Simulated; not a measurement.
# V_Mg-Cl_F in MgF2 (P4_2/mnm), charge −2, part 2 of 2

How does the lattice of MgF2 (P4_2/mnm) respond to V_Mg-Cl_F at charge −2, and which states lie at the filling edge? The model is a cell of 72 host atoms with 1 site emptied and Cl put on another atom's site.

Plane-wave PAW DFT, PBEsol; relaxation and single points of a defect supercell at fixed charge in a uniform background.

So far: Starting point; Relaxing the atoms, PBEsol.

## (3) Single point on the relaxed structure

Level of this step: plane-wave PAW DFT, PBEsol; single point of a charged defect supercell on the structure relaxed with PBEsol; PAW set soft_1.

Defect states can disperse in a cell of this size, so the energy is taken again at a 2×2×2 shifted mesh, on the relaxed structure. This run also reports how far each state near the gap is spread.

The sampling is now a 2×2×2 shifted mesh.

Contents of qm2.point/input.yaml:

```yaml
crystal:
  checkpoint: "../qm2.relax.run"
  host: checkpoint
total_charge: -2
basis:
  ecutwfc: 420
  xc_grid: 2
hamiltonian:
  xc: pbesol
  pseudopotentials: { kind: paw, paw: { folder: soft_1 }, xc_functional: pbe }
kpoints:
  mp_grid: { grid: [2, 2, 2], shift: [0.5, 0.5, 0.5] }
scf:
  occupations: { method: fermi_dirac, width: 0.01 }
  max_iter: 60
output:
  forces: true
  eigenvalues: true
  charged_corrections:
    epsilon: [2.03, 2.03, 2.06]
    static_epsilon: [5.73, 5.73, 4.84]
    defect_position: [0.575866, 0.575866, 0.666667]
  eigenstates: { localisation: true }
  populations: true
  band_densities: [{ bands: [v1, v1] }, { bands: [c1, c1] }]
  write_density: true
  write_potential: true
  volumetric_format: npy
  elf: true
checkpoint:
  read: "../qm2.relax.run"
  write: "../qm2.point.run"
  compress: false
  write_wavefunctions: false
  write_every: 100000
```

Run with:

```bash
$ dft run input.yaml --threads 4 --pin off --max-ram 15073MiB --backend cpu --events-out ev --progress --plain --runs-dir out
```

Numbers of over 12 decimals in the logs are rounded to 6 here.

Log:

```text
[...]
crystal.checkpoint: the structure is that of <dir>, a `relax` run, at its step 6: its result, under pbesol at a charge of -2 e; 71 atoms read, 0 with a starting moment; crystal.structure_sha256 for this input is
[...]
Crystal: 71 atoms, lattice volume = 791.292 Å³
Basis set: ecut = 420 eV, 15483 PW (Γ), exchange–correlation on 128×128×128 points (8 copies of the dense FFT grid, shifted against one another)
Bands: 355, of which v1, the nominal top of the filled ones, is band 284 counted from 1 (283 counted from 0)
Symmetry: 1 space group operations
[...]
k-points: 4 of 8 (time reversal used)
[...]
iter 1 solved again at ethr=5.41e-8 eV; its pass at ethr=3.10e-3 eV (dr2=3.08e-4 eV) is discarded
[...]
SCF iter   3: F=-82761.196115 eV  HF=-82761.196115 eV  |F-HF|=4.10e-9  |Δ(HF+E_count)|=   4.45e-7  Δρ=3.43e-6  dr2=4.36e-8  ethr=1.76e-11  ⟨swp⟩=12.0  Hψ=9889  notcnv=0
SCF 1 converged in 3 iterations: F = -82761.196115 eV  dr2 = 4.36e-8
[...]
SCF converged after 3 iterations
Free energy (F): -82761.196115 eV
[...]
Internal energy: -82761.196115 eV  (E = F + TS)
E sigma→0 (E₀):  -82761.196115 eV
Fermi energy:    6.925371 eV
[...]
--- Forces (eV/Å), atoms counted from 1 ---
  atom   1  Mg     0.00026696     0.00004880     0.00018291
  atom   2  Mg     0.00054396     0.00050718     0.00099547
  [... 12 atoms left out ...]
  atom  15  F      0.00021195     0.00006102    -0.00003907
  [... 12 atoms left out ...]
  atom  28  F      0.00031521    -0.00084372    -0.00057583
  [... 5 atoms left out ...]
  atom  34  F      0.00068154    -0.00074252     0.00008522
  [... 13 atoms left out ...]
  atom  48  F     -0.00108770     0.00008137    -0.00061104
  [... 5 atoms left out ...]
  atom  54  F     -0.00069119     0.00094185     0.00027022
  [... 1 atom left out ...]
  atom  56  Mg     0.00033104     0.00060404     0.00023577
  [... 4 atoms left out ...]
  atom  61  Mg     0.00095483     0.00104340    -0.00270982
  atom  62  Mg    -0.00005021     0.00016113     0.00040302
  [... 4 atoms left out ...]
  atom  67  Mg     0.00058592     0.00088752     0.00257681
  [... 2 atoms left out ...]
  atom  70  Cl     0.00170620     0.00112586     0.00049992
  [... 1 atom left out ...]
  max |Σ_I F_I| component: 3.80e-5 eV/Å
[...]
F Makov-Payne    = n/a  (the rows are of the electrons' constant alone; dft place-levels tells what screens the charge)
[...]
--- Band table (eV) ---
[...]
[... further k-points left out ...]
--- Löwdin populations: 71 sites ---
  site symbol       q [e]
     0     Mg      8.3483
     1     Mg      8.3488
  [... 12 atoms left out ...]
    14      F      7.7852
  [... 12 atoms left out ...]
    27      F      7.7948
  [... 5 atoms left out ...]
    33      F      7.7948
  [... 13 atoms left out ...]
    47      F      7.7948
  [... 5 atoms left out ...]
    53      F      7.7948
  [... 1 atom left out ...]
    55     Mg      8.3472
  [... 4 atoms left out ...]
    60     Mg      8.3893
    61     Mg      8.3472
  [... 4 atoms left out ...]
    66     Mg      8.3893
  [... 2 atoms left out ...]
    69     Cl      7.6499
  [... 1 atom left out ...]
  spilling = 0.004472 (of n_electrons = 568.000000)
--- Band densities, each state counted as filled ---
  window                                       electrons  max residual (eV)  cut levels
  bands: [v1, v1]                               2.000000            8.9e-10           0
  bands: [c1, c1]                               2.000000             2.4e-4           0
```

It took 74 s on 4 threads of Arm Neoverse V2, shared host; peak memory 4.8 GiB.

Reading the cycles: dr2 is the Hartree energy of the density residual (eV), the measure of convergence; HF is the Harris–Foulkes estimate of the energy, which meets the free energy F at convergence.

Under PBEsol at a 2×2×2 shifted mesh the largest force component on this structure is 0.00 eV/Å.

From eigenstates.tsv, first k-point; energies on the run's zero. The participation number counts the atoms that a state is spread over, of 71; bands count from 0.

| spin | band | energy (eV) | occupation | participation | largest share on | share |
| --- | --- | --- | --- | --- | --- | --- |
| both | 278 | 2.675 | 2.00 | 5.0 | F15 | 0.38 |
| both | 279 | 2.715 | 2.00 | 6.5 | F34 | 0.20 |
| both | 280 | 2.791 | 2.00 | 5.2 | F15 | 0.35 |
| both | 281 | 3.678 | 2.00 | 2.5 | Cl70 | 0.62 |
| both | 282 | 3.733 | 2.00 | 2.4 | Cl70 | 0.63 |
| both | 283 | 4.222 | 2.00 | 1.7 | Cl70 | 0.76 |
| both | 284 | 9.629 | 0.00 | 66.5 | F57 | 0.02 |
| both | 285 | 10.809 | 0.00 | 54.9 | F21 | 0.02 |
| both | 286 | 10.894 | 0.00 | 53.7 | F63 | 0.04 |
| both | 287 | 10.993 | 0.00 | 49.2 | F57 | 0.05 |
| both | 288 | 11.862 | 0.00 | 54.4 | F33 | 0.03 |

Under PBEsol at the first k-point of a 2×2×2 shifted mesh, the highest filled state is spread over 2 of 71 atoms, and the lowest empty one, 5.41 eV above it, is spread over 66 of 71 atoms.

Valence electrons by atom (Löwdin), nearest atoms first, with the excess over far atoms of the same element, which can also hold differences between inequivalent host sites (the log counts sites from 0):

```
atom  distance from the centre (Å)  electrons  excess
Cl70                          0.60      7.650       -
 F48                          2.59      7.795   0.015
 F28                          2.59      7.795   0.015
 F54                          2.59      7.795   0.015
 F34                          2.59      7.795   0.015
Mg61                          2.79      8.389   0.040
Mg67                          2.79      8.389   0.040
 F15                          3.05      7.785   0.005
```

Smooth density of the highest filled band in the ab plane at fractional z = 0.667, through the centre, with atoms of Mg and F and Cl within 0.45 Å of it.

Ten steps, logarithmic in the rise over the least value, from '0' (0.00 Å⁻³) to '9' (0.85 Å⁻³), each cell a mean:
```
00000000000000000000000000
00000000000000000000000000
00000001210000000000010000
00000000132000011000001000
00000000011001232200000000
00000000000013455310000000
00000000000135787510000000
00000000000136898433210000
00000000000136896776310000
00000000000024658996420000
00000000000001148986310000
00000000000000146664210000
00000000000000023332100000
00000000000000001110000000
00000000000000000000022000
00000000000000000000022100
00000000000000000000001100
00000000000000000000000000
00000000000000000000000000
00000000000000000000000000
00000000000000000000000000
00000000000000000000000000
00000000000000000000000000
00000000000000000000000000
```
Columns run along a (9.3 Å), rows up along b (9.3 Å). Atoms in or near the plane, at fractional coordinates: Mg at (0.00, 0.00), F at (0.34, 0.34), F at (0.15, 0.15), Mg at (0.00, 0.50), F at (0.34, 0.85), F at (0.14, 0.66), Mg at (0.50, 0.00), F at (0.85, 0.34), F at (0.66, 0.14), F at (0.85, 0.85), Cl at (0.62, 0.62).

Smooth density of the lowest empty band in the ab plane at fractional z = 0.667, through the centre, with atoms of Mg and F and Cl within 0.45 Å of it.

Ten steps, logarithmic in the rise over the least value, from '0' (0.03 × 1e-2 Å⁻³) to '9' (2.97 × 1e-2 Å⁻³), each cell a mean:
```
55666554334445455555444544
56666541221345555554212134
66665534895245555553179725
56655534895145544443179824
55555541452134333333046424
54323443211232200012221245
43255134433221034410344455
41598324433210357750245555
52587313332211356761145555
53233023322111334650245555
43433333221111233420245554
54554433221111111102345545
54555432111111111122334444
45555431000011112222212234
55555422541011122332047614
55555414873012223333079823
55554413772022333443158614
55433320110233332334322134
54233123333444310113444455
53488414444454305761455555
53599514555555328981455666
54156234555555415751456666
44332345555544332123556665
64555555555455445445556655
```
Columns run along a (9.3 Å), rows up along b (9.3 Å). Atoms in or near the plane, at fractional coordinates: Mg at (0.00, 0.00), F at (0.34, 0.34), F at (0.15, 0.15), Mg at (0.00, 0.50), F at (0.34, 0.85), F at (0.14, 0.66), Mg at (0.50, 0.00), F at (0.85, 0.34), F at (0.66, 0.14), F at (0.85, 0.85), Cl at (0.62, 0.62).

ELF in the ab plane at fractional z = 0.667, through the centre, with atoms of Mg and F and Cl within 0.45 Å of it. It is the smooth field of the valence electrons, not physical close to the nuclei.

Ten even steps from '_' (0.00) to '@' (0.88), each cell a mean:
```
::--__________::====....--::--__________..----....--
..__________::**%%%%##::..::..________..**%%%%##::..
____________++%%%%##@@**..____________--%%%%%%%%##::
____________++%%##**%%##::____________==%%##**%%%%--
____________::##%%%%%%**..____......__::##%%%%%%##::
__..--++++::__--**##++::__..==******--..::**##**--__
__==%%%%%%##--__......__..++%%@@@@@@##==........____
..**%%####%%**..________--%%@@@@%%%%@@##--__________
..**%%####%%**..________==@@@@##--**@@%%==__________
__::**%%%%%%==__________==@@@@%%++%%@@%%--__________
--::..==++==..__________::##@@@@@@@@@@##::______..--
..--..____________________==##@@@@%%##--________::::
::--__________..----::______::--==--..____::--....--
::__________::**##%%##--______________..==##%%**::..
____________++%%%%%%@@##::____________--##%%%%%%##::
__________..++%%##**@@%%--____________==%%%%**%%%%==
____________==%%%%%%%%##::____________::##%%%%%%##--
____::====::..==####**==______::--==::__--**####==..
__--##%%%%##::..::--::______::**%%%%##--__..::..____
..++%%%%##%%**..____________==%%%%##%%##::__________
__++%%##**%%##::____________==%%%%**%%%%--__________
__::##%%%%%%++..____________..##@@%%%%##::__________
--::..++**++::________..----::..**##**--________..--
..--..__..____________::::..--____....__________::::
```
Columns run along a (9.3 Å), rows up along b (9.3 Å). Atoms in or near the plane, at fractional coordinates: Mg at (0.00, 0.00), F at (0.34, 0.34), F at (0.15, 0.15), Mg at (0.00, 0.50), F at (0.34, 0.85), F at (0.14, 0.66), Mg at (0.50, 0.00), F at (0.85, 0.34), F at (0.66, 0.14), F at (0.85, 0.85), Cl at (0.62, 0.62).

## (4) What came out

| Property | Result |
| --- | --- |
| charge | −2 |
| total moment | none, the run has no spin polarisation |
| energy gained in the first finished relaxation of this state as set up | 3.62 eV, from the randomly displaced start |
| largest displacement from the ideal sites | 0.39 Å |
| atoms nearest to the centre | Cl 0.60, F 2.59, F 2.59, F 2.59, F 2.59, Mg 2.79, Mg 2.79 Å |
| highest filled state at the first k-point | spread over 2 of 71 atoms |
| lowest empty state at the first k-point | 5.41 eV above it, spread over 66 of 71 atoms |

What this shows: At charge −2 the cell relaxes by 3.62 eV from its start (a figure that depends in part on that start) in its first finished relaxation; after the last one (PBEsol) atoms stand up to 0.39 Å from the ideal sites; at the first k-point the highest filled state is spread over 2 of 71 atoms and the lowest empty one lies 5.41 eV above it. The energy fell by 3.624 eV from the randomly displaced start; against the sites as typed, Cl70 ends farthest off, by 0.39 Å, once the mean shift is taken out. What this leaves open: PBEsol makes the gap too small and tends to spread out bound carriers.

[Logs are printed without paths, hosts, clocks, repeated set-up lines and the standing remarks that a program may print on its own settings, such as how far it seeks lower states.]

[Hosts, paths, dates, database ids (printed as entryN), source tags and the programs' standing remarks are cut or masked in the printed files.]

[A defect's name tells the site on which it was built; relaxed atoms can leave that site.]

[For some hosts the program warned that the k-mesh of the response run may be too coarse for force constants and the static dielectric constant; such warnings are not shown here.]
